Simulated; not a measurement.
# The vacancy V_N (site 1) in Si3N4 (P6_3/m) at charge 0, part 2 of 2

One charge state (0) of a vacancy in Si3N4 (P6_3/m), run in a cell of 126 host atoms with 1 N taken out.

Plane-wave PAW DFT, PBEsol; relaxation and single points of a defect supercell.

So far: The structure; Geometry, PBEsol.

## 2. Geometry, PBEsol (continued)

Level of this step: plane-wave PAW DFT, PBEsol; relaxation of all atoms of a defect supercell; PAW set soft_1.

Relaxation path:

```csv
step,energy less that of the first step (eV),largest force component (eV/Å)
1,0.0000,2.7864
2,-3.2677,1.6823
3,-4.9524,0.5263
4,-4.7341,1.4170
5,-5.0601,0.1526
6,-5.0680,0.1139
7,-5.0711,0.0486
8,-5.0664,0.2138
9,-5.0721,0.0178
```

Relaxation steps 4, 8 were tried and not accepted.

The atoms that moved most (Å, from the sites as typed, ahead of the random displacement, the mean shift of all atoms taken out):

```csv
atom,dx,dy,dz,length
Si59,0.001,-0.198,0.094,0.219
Si56,-0.013,0.138,-0.164,0.215
N115,0.001,0.162,-0.119,0.201
N81,-0.003,-0.117,0.060,0.132
N66,0.031,-0.092,0.070,0.120
N74,0.020,-0.034,-0.084,0.093
Si97,-0.003,0.050,-0.070,0.086
Si91,-0.029,0.051,-0.057,0.082
```

The largest force component ends at 0.0178 eV/Å, within the tolerance of 0.02 eV/Å. The energy fell by 5.07 eV, counted from the randomly displaced start.

Neighbours of the ideal centre at the end:

```csv
atom,distance (Å)
Si59,1.556
Si56,1.608
Si100,1.786
N115,2.630
N81,2.702
N62,2.723
N66,2.735
N122,2.849
N74,2.892
```

## 3. Single point

Defect states can disperse in a cell of this size, so the energy is taken again at a 2×2×2 shifted mesh, on the relaxed structure. This run also reports how far each state near the gap is spread, and the spin density at the nuclei.

The sampling is now a 2×2×2 shifted mesh.

q0_M1.point/input.yaml

```yaml
crystal:
  checkpoint: "../q0_M1.relax.run"
  host: checkpoint
basis:
  ecutwfc: 420
  xc_grid: 2
hamiltonian:
  xc: pbesol
  pseudopotentials: { kind: paw, paw: { folder: soft_1 }, xc_functional: pbe }
kpoints:
  mp_grid: { grid: [2, 2, 2], shift: [0.5, 0.5, 0.5] }
magnetization:
  spin_polarized: true
  initial_magnetization: 1
  spin_locking: { lock_magnetization: hard }
scf:
  occupations: { method: fermi_dirac, width: 0.01 }
  max_iter: 80
output:
  forces: true
  eigenvalues: true
  charged_corrections:
    epsilon: [4.29, 4.29, 4.37]
    static_epsilon: [8.29, 8.29, 8.25]
    defect_position: [0.576408, 0.453208, 0.583333]
  eigenstates: { localisation: true }
  populations: true
  efg: {}
  band_densities: [{ bands: [v1, v1] }, { bands: [c1, c1] }]
  write_density: true
  write_potential: true
  volumetric_format: npy
checkpoint:
  read: "../q0_M1.relax.run"
  write: "../q0_M1.point.run"
  compress: false
  write_wavefunctions: false
  write_every: 100000
```

The run is started by

```bash
> dft run input.yaml --threads 8 --pin off --max-ram 22609MiB --backend cpu --events-out ev --progress --plain --runs-dir out
```

Numbers of over 12 decimals in the logs are rounded to 6 here.

The program printed:

```text
[...]
crystal.checkpoint: the structure is that of <dir>, a `relax` run, at its step 9: its result, under pbesol at a charge of 0 e; 125 atoms read, 0 with a starting moment; crystal.structure_sha256 for this input is
[...]
Crystal: 125 atoms, lattice volume = 1318.628 Å³
Basis set: ecut = 420 eV, 25805 PW (Γ), exchange–correlation on 180×180×120 points (8 copies of the dense FFT grid, shifted against one another)
Bands: 411, of which v1, the nominal top of the filled ones, is band 286 counted from 1 (285 counted from 0)
Symmetry: 1 space group operations
[...]
k-points: 4 of 8 (time reversal used)
[...]
Stability of the state it starts from, as read at its close in the collinear treatment: not read negative (Ritz values of 1 − χ₀K, real part plus size of imaginary part, from 1.0 to 1.3, by its mixing steps under no symmetry); [...]
Starting moments: Σ|m| = 1 μB on 125 of 125 sites; this step starts from the density that it was given
[...]
iter 1 solved again at ethr=1.44e-7 eV; its pass at ethr=3.10e-3 eV (dr2=8.22e-4 eV) is discarded
[...]
SCF iter   5: F=-60580.456607 eV  HF=-60580.456607 eV  |F-HF|=3.49e-9  |Δ(HF+E_count)|=   2.54e-8  Δρ=2.33e-7 (↑2.27e-7 ↓2.33e-7)  dr2=4.01e-9  dr2_m=2.24e-11  M=1.000 μB ∫|m|=1.069 μB  ethr=5.83e-12  ⟨swp⟩=7.5  Hψ=16277  notcnv=0
SCF 1 converged in 5 iterations: F = -60580.456607 eV  dr2 = 4.01e-9
[...]
SCF converged after 5 iterations
Magnetization: 1.0000 μB (286.0000 up, 285.0000 down)
Absolute magnetization: 1.0713 μB (∫|ρ↑−ρ↓|, with the PAW one-centre terms)
[...]
Per-site moments (μB) at R_I (Å): [(-3.976942004025567e-6, 0.716467), (3.698661462208831e-5, 0.714253), (8.76727284044603e-5, 0.715030), [... 122 left out ...]
Free energy (F): -60580.456607 eV
[...]
Internal energy: -60580.456607 eV  (E = F + TS)
E sigma→0 (E₀):  -60580.456607 eV
Fermi energy:    9.944131 (↑ 10.380819, ↓ 9.126979) eV
[...]
--- Forces (eV/Å), atoms counted from 1 ---
  atom   1  Si     0.00102853    -0.00029237     0.00135624
  atom   2  Si     0.00131399    -0.00381112     0.00172453
  [... 53 atoms left out ...]
  atom  56  Si     0.00410453    -0.00880371     0.00600249
  [... 2 atoms left out ...]
  atom  59  Si     0.00040814     0.01900881    -0.01269482
  [... 2 atoms left out ...]
  atom  62  N     -0.00665813     0.00179457    -0.00091553
  [... 3 atoms left out ...]
  atom  66  N      0.00317800    -0.00995978     0.00523852
  [... 7 atoms left out ...]
  atom  74  N     -0.00315445     0.00016356    -0.00650456
  [... 6 atoms left out ...]
  atom  81  N     -0.00803745    -0.00048643     0.00400274
  [... 18 atoms left out ...]
  atom 100  Si    -0.00347139     0.00655942     0.00407011
  [... 6 atoms left out ...]
  atom 107  N      0.00191464     0.00137607    -0.00435361
  [... 7 atoms left out ...]
  atom 115  N     -0.00800102    -0.00196241     0.00235238
  [... 6 atoms left out ...]
  atom 122  N     -0.00203943     0.00016401    -0.00339907
  [... 3 atoms left out ...]
  max |Σ_I F_I| component: 4.91e-6 eV/Å
--- PAW observables at the nuclei: V_zz in 10²¹ V/m², potentials from the cell's mean, atoms counted from 1 ---
  [... 110 lines on atoms farther from the defect left out ...]
  atom  56  Si V_zz =    -2.033693   η = 0.9501   by run symmetry: allowed
            electrostatic potential = -1359.331234 V   contact ρ = 12822.841021 e/Å³   contact ρ_s (e/Å³): all electrons +1.278168, valence +1.304641
  [... 4 lines on atoms farther from the defect left out ...]
  atom  59  Si V_zz =    -1.832833   η = 0.6549   by run symmetry: allowed
[...]
atom  62  N  V_zz =    -5.321749   η = 0.3423   by run symmetry: allowed
[...]
atom  66  N  V_zz =    -4.876758   η = 0.3774   by run symmetry: allowed
[...]
atom  74  N  V_zz =    -4.362472   η = 0.0501   by run symmetry: allowed
[...]
atom  81  N  V_zz =    -5.159468   η = 0.3241   by run symmetry: allowed
[...]
atom 100  Si V_zz =    +1.344970   η = 0.6368   by run symmetry: allowed
[...]
atom 107  N  V_zz =    -4.441822   η = 0.0298   by run symmetry: allowed
[...]
atom 115  N  V_zz =    -5.011152   η = 0.3354   by run symmetry: allowed
[...]
atom 122  N  V_zz =    -4.605891   η = 0.1056   by run symmetry: allowed
[...]
--- Band table (eV; the first three rows and the last of 8) ---
[...]
[... further k-points left out ...]
--- Löwdin populations: 125 sites ---
  site symbol       q [e]    m [muB]
     0     Si      2.6483     0.0000
     1     Si      2.6419     0.0002
  [... 53 atoms left out ...]
    55     Si      2.9574     0.1142
  [... 2 atoms left out ...]
    58     Si      3.0202     0.1024
  [... 2 atoms left out ...]
    61      N      5.8919     0.0120
  [... 3 atoms left out ...]
    65      N      5.8802    -0.0029
  [... 7 atoms left out ...]
    73      N      5.8887     0.0484
  [... 6 atoms left out ...]
    80      N      5.8757     0.0022
  [... 18 atoms left out ...]
    99     Si      3.0378     0.4405
  [... 6 atoms left out ...]
   106      N      5.8920     0.0588
  [... 7 atoms left out ...]
   114      N      5.8718    -0.0020
  [... 6 atoms left out ...]
   121      N      5.8818     0.0327
  [... 3 atoms left out ...]
  spilling = 0.014146 (of n_electrons = 571.000000)
--- Band densities, each state counted as filled ---
  window                                       electrons  max residual (eV)  cut levels
  bands: [v1, v1]                    1.000000 + 1.000000             2.9e-4           0
  bands: [c1, c1]                    1.000000 + 1.000000             3.1e-4           0
```

Wall time 4.9 min (8 threads of Arm Neoverse V2, shared host); peak memory 16 GiB.

Under PBEsol at a 2×2×2 shifted mesh the largest force component on this structure is 0.02 eV/Å.

From eigenstates.tsv, first k-point; energies on the run's zero. The participation number counts the atoms that a state is spread over, of 125; bands count from 0.

```csv
spin,band,energy (eV),occupation,participation,largest share on,share
down,279,7.540,1.00,44.4,N24,0.09
down,280,7.560,1.00,64.1,N22,0.04
down,281,7.689,1.00,28.7,N103,0.08
down,282,7.711,1.00,27.5,N19,0.07
down,283,7.767,1.00,74.5,N104,0.02
down,284,7.830,1.00,57.1,N65,0.04
down,285,10.331,0.00,6.9,Si100,0.31
down,286,11.400,0.00,8.9,Si59,0.21
down,287,12.076,0.00,15.4,Si56,0.17
down,288,12.609,0.00,97.4,Si15,0.02
down,289,12.644,0.00,105.1,Si55,0.02
up,280,7.554,1.00,61.0,N22,0.03
up,281,7.673,1.00,28.1,N103,0.08
up,282,7.709,1.00,27.6,N19,0.07
up,283,7.761,1.00,75.3,N104,0.02
up,284,7.823,1.00,55.4,N65,0.04
up,285,9.559,1.00,7.1,Si100,0.30
up,286,11.206,0.00,9.0,Si59,0.21
up,287,11.924,0.00,13.7,Si56,0.18
up,288,12.600,0.00,105.6,Si87,0.02
up,289,12.620,0.00,102.7,Si55,0.02
up,290,12.689,0.00,107.3,Si3,0.02
```

Under PBEsol at the first k-point of a 2×2×2 shifted mesh, the highest filled state is spin up, spread over 7 of 125 atoms, and the lowest empty one, 0.77 eV above it, is spin down, spread over 7 of 125 atoms.

Löwdin populations of the atoms near the centre, and their excess over far atoms of the same element, which can also hold differences between inequivalent host sites (the log counts sites from 0):

```csv
atom,distance from the centre (Å),electrons,excess
Si59,1.56,3.020,0.375
Si56,1.61,2.957,0.312
Si100,1.79,3.038,0.392
N115,2.63,5.872,-0.032
N81,2.70,5.876,-0.028
N62,2.72,5.892,-0.011
N66,2.74,5.880,-0.023
N122,2.85,5.882,-0.022
```

The largest moments in the atoms' spheres: Si100 0.08, N107 0.05, N74 0.03, N122 0.03, N41 0.03, N124 0.02 μB.

Isotropic hyperfine couplings from the contact spin densities (Fermi contact term with core polarisation, no dipolar part), the largest:

```csv
atom,isotope,distance from the centre (Å),contact spin density (e/Å³),A (MHz)
Si100,29Si,1.79,5.01,-659.3
Si56,29Si,1.61,1.28,-168.3
Si59,29Si,1.56,0.667,-87.8
Si17,29Si,4.45,0.338,-44.5
Si95,29Si,4.44,0.180,-23.7
N41,14N,2.94,0.412,19.7
N122,14N,2.85,0.340,16.3
N74,14N,2.89,0.311,14.9
N124,14N,2.93,0.305,14.6
N107,14N,2.93,0.254,12.2
```

Spin density in the ab plane at fractional z = 0.583, through the centre, with atoms of Si and N within 0.45 Å of it.

Ten even steps from '0' (-0.38 × 1e-2 e/Å³) to '9' (4.50 × 1e-2 e/Å³), each cell a mean:
```
0000000000000000000000000000000000000
0000000000000000000000000000000000000
0000000000000000000000000000000000000
0000000000000000000000000000000000000
0000000000000000000000000000000000000
0000000000000000000000000000000000000
0000000000000000000000000000000000000
0000000000000000000000000000000000000
0000000000000000000000000111100000000
0000000000000000000000113332100000000
0000000000000000000001369852100000000
0000000000000000000002599731000000000
0000000000000000000001244210000000000
0000000000000000011100001000000000000
0000000000000110123320000000000000000
0000000000111320112221000000000000000
0000000011111110111110000000000000000
0000000011000000000000000000000000000
0000000000000000000000000000000000000
0000000000000000000000000000000000000
0000000000000000000000000000000000000
0000000000000000000000000000000000000
0000000000000000000000000000000000000
0000000000000000000000000000000000000
```
Columns run along a (13.2 Å), rows up along b (13.2 Å). Atoms in or near the plane, at fractional coordinates: Si at (0.02, 0.81), Si at (0.35, 0.47), Si at (0.69, 0.14), Si at (0.20, 0.22), Si at (0.53, 0.88), Si at (0.86, 0.55), Si at (0.12, 0.65), Si at (0.46, 0.33), Si at (0.79, 0.98), N at (0.00, 0.67), N at (0.34, 0.34), N at (0.67, 0.00), N at (0.21, 0.46), N at (0.55, 0.12) and more.

Electrostatic potential energy in the ab plane at fractional z = 0.583, through the centre, with atoms of Si and N within 0.45 Å of it. With pseudopotentials it is smooth inside the atoms' cores, unlike the true potential.

Ten even steps from '0' (-37 eV) to '9' (13 eV), each cell a mean:
```
9999999999999999999877620252462489999
9999999999999999986322577863236899999
8767899999998999852542689987789999999
3224899986678999732336899999999976786
5526899720179999865534799999988400352
2368998301699999996101799999986103642
4578755668999999995126999999998788876
0154332689999999998889999999999999861
2542633799999999999999999999999987730
8742358999999999999999999999997422567
9877889999998766889999999999873452589
9999999865773223789999998999841335899
9999986101524624899999999999865543599
9999883025622358998899999999998300499
9999998888865358754578999999997225899
9999999999830035232279999999999888999
9999999877621462232689999999999999999
9999985323678874357899999999999999999
8999842632799988899999999866789999999
9998722337999999999875785222689998668
9999865434899999987300442633799961028
9999984002899999985114632347899720279
9999983137999999998789875458865567899
9999998889999999999999850026332279999
```
Columns run along a (13.2 Å; values clipped at the 3rd and 97th percentile), rows up along b (13.2 Å). Atoms in or near the plane, at fractional coordinates: Si at (0.02, 0.81), Si at (0.35, 0.47), Si at (0.69, 0.14), Si at (0.20, 0.22), Si at (0.53, 0.88), Si at (0.86, 0.55), Si at (0.12, 0.65), Si at (0.46, 0.33), Si at (0.79, 0.98), N at (0.00, 0.67), N at (0.34, 0.34), N at (0.67, 0.00), N at (0.21, 0.46), N at (0.55, 0.12) and more.

Valence density in the ab plane at fractional z = 0.583, through the centre, with atoms of Si and N within 0.45 Å of it. It is the smooth field of the valence electrons, not physical close to the nuclei.

Ten even steps from '0' (0.0 e/Å³) to '9' (3.5 e/Å³), each cell a mean:
```
0000000000000000000001378631000000000
0000000000000000000001222100000000000
0000000000000000000000100000000000000
0000000013321000000011100000000023311
0000000279720000001355210000001489621
1110002598310000013898200000013786310
4421012331000000014762000000001221012
9731001100000000001110000000000000137
7420000000000000000000000000000000258
1100000000000000000000000000000001222
0000000000000000000000000000000000100
0000000133210000000000000000000011100
0000013797310000000000000000001245310
0000025874111110000000000000002699410
0000012210014541100000000000002674100
0000000000159952100000000000001110000
0000000001377521000000000000000000000
0000000001221100000000000000000000000
0000000000000000000000000000000000000
0000000111100000000124211000000001331
0000001465200000002699420000000038962
0000015996100000014885211111000279730
0000025752000000011211013542101233100
0000011110000000000000148962100110000
```
Columns run along a (13.2 Å), rows up along b (13.2 Å). Atoms in or near the plane, at fractional coordinates: Si at (0.02, 0.81), Si at (0.35, 0.47), Si at (0.69, 0.14), Si at (0.20, 0.22), Si at (0.53, 0.88), Si at (0.86, 0.55), Si at (0.12, 0.65), Si at (0.46, 0.33), Si at (0.79, 0.98), N at (0.00, 0.67), N at (0.34, 0.34), N at (0.67, 0.00), N at (0.21, 0.46), N at (0.55, 0.12) and more.

From the caveats of place-levels on the PBEsol run of this state at a 2×2×2 shifted mesh, each cut to its opening words:

- charge 0 (1 μB): flagged: stability check not made

## 4. Summary of results

- charge: 0
- total moment: 1.00 μB, locked in the input
- energy gained in the first finished relaxation of this state as set up: 5.07 eV, from the randomly displaced start
- largest displacement from the ideal sites: 0.22 Å
- atoms nearest to the centre: Si 1.56, Si 1.61, Si 1.79, N 2.63, N 2.70, N 2.72, N 2.74 Å
- highest filled state at the first k-point: spin up, spread over 7 of 125 atoms
- lowest empty state at the first k-point: 0.77 eV above it, spin down, spread over 7 of 125 atoms
- largest contact hyperfine coupling: -659 MHz (29Si, Si100)

In words: At charge 0 the cell relaxes by 5.07 eV from its start (a figure that depends in part on that start) in its first finished relaxation; after the last one (PBEsol) atoms stand up to 0.22 Å from the ideal sites; at the first k-point the highest filled state is spread over 7 of 125 atoms and the lowest empty one lies 0.77 eV above it. place-levels (PBEsol) holds charge 0 at 1 μB, and puts (+1/0) at 1.64 eV above the valence top, with a gap of 4.19 eV. The energy fell by 5.072 eV from the randomly displaced start; against the sites as typed, Si59 ends farthest off, by 0.22 Å, once the mean shift is taken out. Limits: the images are only 8.7 Å apart; PBEsol makes the gap too small and tends to spread out bound carriers.

[Logs are printed without paths, hosts, clocks, repeated set-up lines and the standing remarks that a program may print on its own settings, such as how far it seeks lower states.]

[Hosts, paths, dates, database ids (printed as entryN), source tags and the programs' standing remarks are cut or masked in the printed files.]

[A defect's name tells the site on which it was built; relaxed atoms can leave that site.]

[For some hosts the program warned that the k-mesh of the response run may be too coarse for force constants and the static dielectric constant; such warnings are not shown here.]
